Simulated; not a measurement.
# InF3 (R-3c): V_F, q = −1, part 3 of 3

How does the lattice of InF3 (R-3c) respond to V_F at charge −1, and which states lie at the filling edge? The model is a cell of 64 host atoms with 1 F taken out.

Plane-wave PAW DFT, PBEsol; relaxation and single points of a defect supercell at fixed charge in a uniform background.

So far. Step 3 (Single point on the relaxed structure): Under PBEsol at the first k-point of a 2×2×2 shifted mesh, the highest filled state is spread over 7 of 63 atoms, and the lowest empty one, 1.82 eV above it, is spread over 53 of 63 atoms.

## (4) A variation

Level of this step: plane-wave PAW DFT, PBEsol; relaxation of a defect supercell at fixed charge, one choice changed.

The first relaxation is repeated from another random start, with a change in its input.

Contents of qm1.try0/input.yaml:

```yaml
crystal:
  lattice:
    - [2.69676967, 1.5569807, 4.83400227]
    - [-2.69676967, 1.5569807, 4.83400227]
    - [0.0, -3.11396139, 4.83400227]
  atoms:
    - { symbol: In, position: [0.0, 0.0, 0.0] }
    - { symbol: In, position: [0.5, 0.5, 0.5] }
    - { symbol: F, position: [0.87334069, 0.25, 0.62665931] }
    - { symbol: F, position: [0.25, 0.62665931, 0.87334069] }
    - { symbol: F, position: [0.37334069, 0.12665931, 0.75] }
    - { symbol: F, position: [0.75, 0.37334069, 0.12665931] }
    - { symbol: F, position: [0.12665931, 0.75, 0.37334069] }
    - { symbol: F, position: [0.62665931, 0.87334069, 0.25] }
  supercell: [2, 2, 2]
  defects: [{ vacancy: 15 }]
total_charge: -1
basis:
  ecutwfc: 420
  xc_grid: 2
hamiltonian:
  xc: pbesol
kpoints:
  mp_grid: { grid: [1, 1, 1], shift: [0.25, 0.25, 0.25] }
scf:
  occupations: { method: fermi_dirac, width: 0.01 }
  max_iter: 60
output:
  forces: true
  charged_corrections:
    epsilon: [2.34, 2.34, 2.39]
    static_epsilon: [6.02, 6.02, 6.89]
    defect_position: [0.302145, 0.447855, 0.625]
relax:
  f_tol: 0.01
  max_steps: 40
  random_displacement: { amplitude: 0.05, seed: 7869 }
magnetization:
  spin_polarized: true
  initial_magnetization: 2
```

On the command line:

```console
dft run input.yaml --threads 4 --pin off --max-ram 6594MiB --backend cpu --events-out ev --progress --plain --runs-dir out
```

Numbers of over 12 decimals in the logs are rounded to 6 here.

The program printed:

```text
[...]
Crystal: 63 atoms, lattice volume = 974.261 Å³
Basis set: ecut = 420 eV, 19017 PW (Γ), exchange–correlation on 160×160×160 points (8 copies of the dense FFT grid, shifted against one another)
Bands: 333, of which v1, the nominal top of the filled ones, is band 269 counted from 1 (268 counted from 0)
Symmetry: 1 space group operations
k-points: 1
[...]
Starting moments: Σ|m| = 2 μB on 63 of 63 sites
[...]
SCF iter   1: F=—  HF=-126076.837751 eV  |F-HF|=—  |Δ(HF+E_count)|=         —  Δρ=5.62e-2 (↑5.54e-2 ↓5.62e-2)  dr2=8.80e1  dr2_m=1.42e-1  M=2.000 μB ∫|m|=2.039 μB  β_m=1.00  ethr=3.10e-3  ⟨swp⟩=5.0  Hψ=2400  notcnv=0  defer=58
[...]
spin=Collinear: Resta preconditioning applied to the charge; magnetization (m = ρ↑ − ρ↓) channel mixes plain (no charge-response kernel on spin).
SCF iter   2: F=—  HF=-126055.371060 eV  |F-HF|=—  |Δ(HF+E_count)|=         —  Δρ=2.84e-2 (↑2.84e-2 ↓2.74e-2)  dr2=2.51e1  dr2_m=1.12e-1  M=0.000 μB ∫|m|=0.493 μB  β_m=0.30  ethr=3.10e-3  ⟨swp⟩=3.0  Hψ=1235  notcnv=0  defer=115
[...]
SCF iter   8: F=—  HF=-126045.244778 eV  |F-HF|=—  |Δ(HF+E_count)|=   3.83e-3  Δρ=6.18e-4 (↑6.18e-4 ↓6.11e-4)  dr2=4.06e-4  dr2_m=3.24e-3  M=0.000 μB ∫|m|=0.168 μB  β_m=0.30  ethr=6.04e-7  ⟨swp⟩=2.0  Hψ=1006  notcnv=0  defer=114
[...]
spin-set hold released at iteration 8 (site moments contracting): the magnetisation degrees of freedom join the quasi-Newton model from the next iteration; the mixer history was flushed
SCF iter   9: F=—  HF=-126045.247113 eV  |F-HF|=—  |Δ(HF+E_count)|=   2.34e-3  Δρ=4.75e-4 (↑4.71e-4 ↓4.75e-4)  dr2=2.51e-4  dr2_m=1.93e-3  M=0.000 μB ∫|m|=0.140 μB  β_m=0.65  ethr=7.54e-8  ⟨swp⟩=3.0  Hψ=1116  notcnv=0  defer=114
[...]
SCF iter  14: F=-126045.252508 eV  HF=-126045.252508 eV  |F-HF|=3.49e-10  |Δ(HF+E_count)|=   2.21e-7  Δρ=1.18e-6 (↑1.18e-6 ↓1.01e-6)  dr2=2.03e-8  dr2_m=3.91e-9  M=0.000 μB ∫|m|=0.000 μB  ethr=2.67e-11  ⟨swp⟩=3.0  Hψ=1334  notcnv=0
WARN: the starting moments were not kept: the SCF closed with an absolute magnetisation of 1.7e-4 μB, where they sum to 2 μB in size (63 sites). That is at most 0.1 of that sum. [...]
SCF 1 converged in 14 iterations: F = -126045.252508 eV  dr2 = 2.03e-8
[...]
relax step   1: F+E_penalty+E_count = -126045.25250769 eV  Δ(F+E_penalty+E_count) = +0.000e0 eV  max|allowed force component| = 1.357e0 eV/Å  Δτ_max = 0.0000 Å  (14 SCF iters, dr2 threshold 2.50e-6 eV, accepted)
[...]
relax step   2: F+E_penalty+E_count = -126046.03506650 eV  Δ(F+E_penalty+E_count) = -7.826e-1 eV  max|allowed force component| = 5.363e-1 eV/Å  Δτ_max = 0.1051 Å  (6 SCF iters, dr2 threshold 1.00e-4 eV, accepted)
[...]
relax step   5: F+E_penalty+E_count = -126046.47195157 eV  Δ(F+E_penalty+E_count) = -5.973e-2 eV  max|allowed force component| = 3.371e-1 eV/Å  Δτ_max = 0.1933 Å  (6 SCF iters, dr2 threshold 1.00e-4 eV, accepted)
[...]
relax step   9: F+E_penalty+E_count = -126046.53708591 eV  Δ(F+E_penalty+E_count) = -5.146e-4 eV  max|allowed force component| = 7.751e-3 eV/Å  Δτ_max = 0.0094 Å  (6 SCF iters, accepted)
NSCF: frozen V_eff on 1 k-points
[...]
SCF converged after 6 iterations
Magnetization: 0.0000 μB (269.0000 up, 269.0000 down)
Absolute magnetization: 0.0000 μB (∫|ρ↑−ρ↓|, with the PAW one-centre terms)
[...]
Per-site moments (μB) at R_I (Å): [(-1.71208690809116e-10, 0.856014), (-4.3949766200893075e-10, 0.856564), (-1.1704019195031762e-9, 0.856564), [... 60 left out ...]
Free energy (F): -126046.537086 eV
[...]
Internal energy: -126046.537086 eV  (E = F + TS)
E sigma→0 (E₀):  -126046.537086 eV
Fermi energy:    4.569818 eV
[...]
--- Forces (eV/Å), atoms counted from 1 ---
  atom   1  In     0.00070930     0.00023878     0.00243833
  atom   2  In     0.00249927     0.00088327    -0.00044613
  [... 7 atoms left out ...]
  atom  10  In     0.00363057    -0.00332750    -0.00042267
  atom  11  F     -0.00225840     0.00174420    -0.00370564
  atom  12  F      0.00123026     0.00154273    -0.00183820
  [... 1 atom left out ...]
  atom  14  F     -0.00272826    -0.00137725     0.00233555
  atom  15  F      0.00702400    -0.00236507     0.00431390
  [... 2 atoms left out ...]
  atom  18  F      0.00097216    -0.00063462     0.00148841
  [... 10 atoms left out ...]
  atom  29  F      0.00775041     0.00384613    -0.00408867
  [... 5 atoms left out ...]
  atom  35  F     -0.00212882    -0.00164281     0.00381605
  [... 10 atoms left out ...]
  atom  46  F     -0.00207637     0.00161573    -0.00201560
  [... 9 atoms left out ...]
  atom  56  In     0.00436540     0.00258101    -0.00098482
  [... 7 atoms left out ...]
  max |Σ_I F_I| component: 6.23e-5 eV/Å
[...]
--- Band table (eV) ---
[...]
--- The result so far, ahead of a search for a lower minimum behind the relaxation; the run's own can be another ---
--- Relaxed structure (9 steps of the walk, 8 accepted, 0 SCFs on fresh bases) ---
  F+E_penalty+E_count = -126046.53708591 eV   max|allowed force component| = 7.751e-3 eV/Å
  atoms:
    - { symbol: In, position: [0.009484, 0.008740, -0.010497] }
    - { symbol: In, position: [0.251376, 0.248611, 0.250040] }
    [... 7 atoms left out ...]
    - { symbol: In, position: [0.274478, 0.286516, 0.718390] }
    - { symbol: F, position: [0.447464, 0.112919, 0.811972] }
    - { symbol: F, position: [0.135948, 0.320466, 0.929575] }
    [... 1 atom left out ...]
    - { symbol: F, position: [0.379571, 0.191121, 0.551201] }
    - { symbol: F, position: [0.070101, 0.393582, 0.676830] }
    [... 2 atoms left out ...]
    - { symbol: F, position: [0.429616, 0.614181, 0.320501] }
    [... 10 atoms left out ...]
    - { symbol: F, position: [0.356477, 0.680028, 0.573237] }
    [... 5 atoms left out ...]
    - { symbol: F, position: [0.637167, 0.302654, 0.438077] }
    [... 10 atoms left out ...]
    - { symbol: F, position: [0.558961, 0.370563, 0.698879] }
    [... 9 atoms left out ...]
    - { symbol: In, position: [0.463663, 0.475681, 0.531620] }
    [... 70 atoms left out ...]
```

It took 3.4 min on 4 threads of Intel Xeon Platinum 8488C (Sapphire Rapids), shared host; peak memory 3.5 GiB.

The change under test: free moment. Keys that steer the run, such as step limits, occupations and the start, can differ too, as the input shows.

Step by step:

```
step  energy less that of the first step (eV)  largest force component (eV/Å)
   1                                   0.0000                          1.3574
   2                                  -0.7826                          0.5363
   3                                  -0.9824                          0.5163
   4                                  -1.1597                          0.4238
   5                                  -1.2194                          0.3371
   6                                  -1.2733                          0.1301
   7                                  -1.2353                          0.2388
   8                                  -1.2841                          0.0252
   9                                  -1.2846                          0.0078
```

Relaxation step 7 was tried and not accepted.

The atoms that moved most (Å, from the sites as typed, ahead of the random displacement, the mean shift of all atoms taken out):

```csv
atom,dx,dy,dz,length
In10,-0.067,0.387,0.283,0.484
In56,-0.067,-0.386,-0.282,0.483
F13,-0.248,0.192,0.117,0.335
F52,-0.248,-0.191,-0.117,0.334
F55,0.245,0.000,0.000,0.245
F29,-0.066,-0.140,-0.149,0.215
F15,-0.066,0.140,0.149,0.215
F27,0.041,0.119,0.128,0.179
```

With the change (free moment) the relaxation ends 0.000 eV above the first, level with it.

From the caveats of place-levels on the PBEsol run of this state at a 2×2×2 shifted mesh, each cut to its opening words:

- charge −1: how wide its charge is, is not read beside other atoms or cores, and a band state would take no correction
- charge −1: its alignment with the host at atomic sites is doubtful: the mean over the far sites moves by -0.0857 eV from their farther parts to their nearer, more than [...]
- charge −1: its displacements don't fall off away from the defect: farther atoms stand 0.087 Å off the host's places

The relaxation ends 20 meV an atom lower than the displaced start, with a largest force component of 0.0078 eV/Å. The starting moments have collapsed: the run ends non-magnetic.

## (5) Results

- charge: −1
- total moment: none, the run has no spin polarisation
- energy gained in the first finished relaxation of this state as set up: 1.20 eV, from the randomly displaced start
- largest displacement from the ideal sites: 0.48 Å
- atoms nearest to the centre: In 1.60, In 1.62, F 2.78, F 2.80, F 2.83, F 2.84 Å
- correction by place-levels, image charge and alignment (PBEsol): 0.34 eV
- highest filled state at the first k-point: spread over 7 of 63 atoms
- lowest empty state at the first k-point: 1.82 eV above it, spread over 53 of 63 atoms

**Reading.** At charge −1 the cell relaxes by 1.20 eV from its start (a figure that depends in part on that start) in its first finished relaxation; after the last one (PBEsol) atoms stand up to 0.48 Å from the ideal sites; at the first k-point the highest filled state is spread over 7 of 63 atoms and the lowest empty one lies 1.82 eV above it. place-levels (PBEsol) holds charge −1 at 0 μB, and puts (0/−1) at 3.63 eV (with band filling) (no change of the lowest state) above the valence top, with a gap of 4.17 eV. The energy fell by 1.204 eV from the randomly displaced start; against the sites as typed, In56 ends farthest off, by 0.48 Å, once the mean shift is taken out. With the change (free moment) the relaxation ends 0.000 eV above the first, level with it. Keep in mind: PBEsol makes the gap too small and tends to spread out bound carriers; spin–orbit coupling, which can matter with heavy atoms, is left out; force components of up to 0.17 eV/Å remain in a run at the final settings.

[Logs are printed without paths, hosts, clocks, repeated set-up lines and the standing remarks that a program may print on its own settings, such as how far it seeks lower states.]

[Hosts, paths, dates, database ids (printed as entryN), source tags and the programs' standing remarks are cut or masked in the printed files.]

[A defect's name tells the site on which it was built; relaxed atoms can leave that site.]

[For some hosts the program warned that the k-mesh of the response run may be too coarse for force constants and the static dielectric constant; such warnings are not shown here.]
